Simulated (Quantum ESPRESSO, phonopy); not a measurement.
## RbBr: free energy at 300 K against volume, fitted and tested on a withheld row

The database entry behind the starting cell differs from later determinations by our own check (about 0.5 % short), so it need not match the best structure at ambient conditions.

System: RbBr, 1 Rb and 1 Br in the cell, space group Fm-3m. From the study “RbBr (Fm-3m): a volume series of phonon spectra”.

Method: DFT PBE, scalar-relativistic, plane waves, GBRV ultrasoft pseudopotentials (Quantum ESPRESSO 7.5). Settings shared by all rows: cutoff 40 Ry. The supercell is 8.3 Å across at its narrowest and was not tested against a larger one: only its own wavevectors are exact, and acoustic branches between them, with the entropy at low temperature, can be off.

Results; the value marked ? is withheld:

```
volume (Å³/atom)  free energy at 300 K (meV/atom)
          42.274                             7.30
          43.137                                ?
              44                             2.12
          44.862                             1.08
          45.725                             1.22
          46.803                             2.50
```

Fit the rows given and predict the free energy at 300 K at volume = 43.137 Å³/atom.

**Law.** Energy against volume follows the Birch–Murnaghan form, which is a polynomial in the Eulerian strain: second order (which fixes B′ at 4), a parabola in t = (V/44.862)^(−2/3) − 1. In symbols, E = c0 + c1 t + c2 t², with free energy at 300 K in meV/atom.

**Fit.** Least squares on 5 rows gives c0 = 1.1429, c1 = 33.3321 and c2 = 2949.95.

```
volume (Å³/atom)          t  computed    fit  computed − fit
          42.274   0.040408      7.30  7.306          -0.006
              44   0.013018      2.12  2.077           0.043
          44.862          0      1.08  1.143          -0.063
          45.725  -0.012622      1.22  1.192           0.028
          46.803  -0.027843      2.50  2.502          -0.002
```

The slope vanishes at t = -0.00565, so the minimum lies at V = 44.862 × (1 + t)^(−3/2) = 45.24 Å³/atom. There B = V d²E/dV² = (4/9)(1 + t)² (d²E/dt²) / V = 9.18 GPa.

**Prediction.** At volume = 43.137 Å³/atom, t = 0.026485, so the law predicts 4.095 meV/atom. The computed value is 3.99 meV/atom, 0.105 below the prediction. The row lies between fitted rows, so this is an interpolation. The miss is 2.9 times the rms residual of the fit, 0.036.

Measured cost of this study's runs, whether or not they are used above (PBE, RbBr, cutoff 40 Ry), on shared hosts:

| program | run | atoms | k-mesh | supercell | hardware | runs | wall time |
| --- | --- | --- | --- | --- | --- | --- | --- |
| Quantum ESPRESSO's pw.x | SCF | 2 | 4×4×4 | – | 4 MPI ranks of Arm Neoverse N1 | 1 | 4.8 s |
| Quantum ESPRESSO's pw.x | cell relaxation | 2 | 6×6×6 | – | 4 MPI ranks of Arm Neoverse N1 | 1 | 50 s |
| Quantum ESPRESSO's pw.x | SCF | 2 | 8×8×8 | – | 4 MPI ranks of Arm Neoverse N1 | 6 | 10 to 11 s each |
| Quantum ESPRESSO's ph.x | phonons by linear response | 2 | 8×8×8 | – | 4 MPI ranks of Arm Neoverse N1 | 6 | 3.2 to 3.3 min each |
| Quantum ESPRESSO's pw.x | SCF | 16 in the unit cell | 2×2×2 | 2×2×2 | 2 MPI ranks of Arm Neoverse N1 | 7 | 4.8 to 5.4 min each |

Each time is that of one step. Some steps read the files of earlier runs, which need not all be listed here.

[Logs are printed without paths, hosts, clocks, repeated set-up lines and the standing remarks that a program may print on its own settings, such as how far it seeks lower states.]

[Hosts, paths, dates, database ids (printed as entryN), source tags and the programs' standing remarks are cut or masked in the printed files.]

[A step with changed settings may run another functional than the one named; its input shows which.]
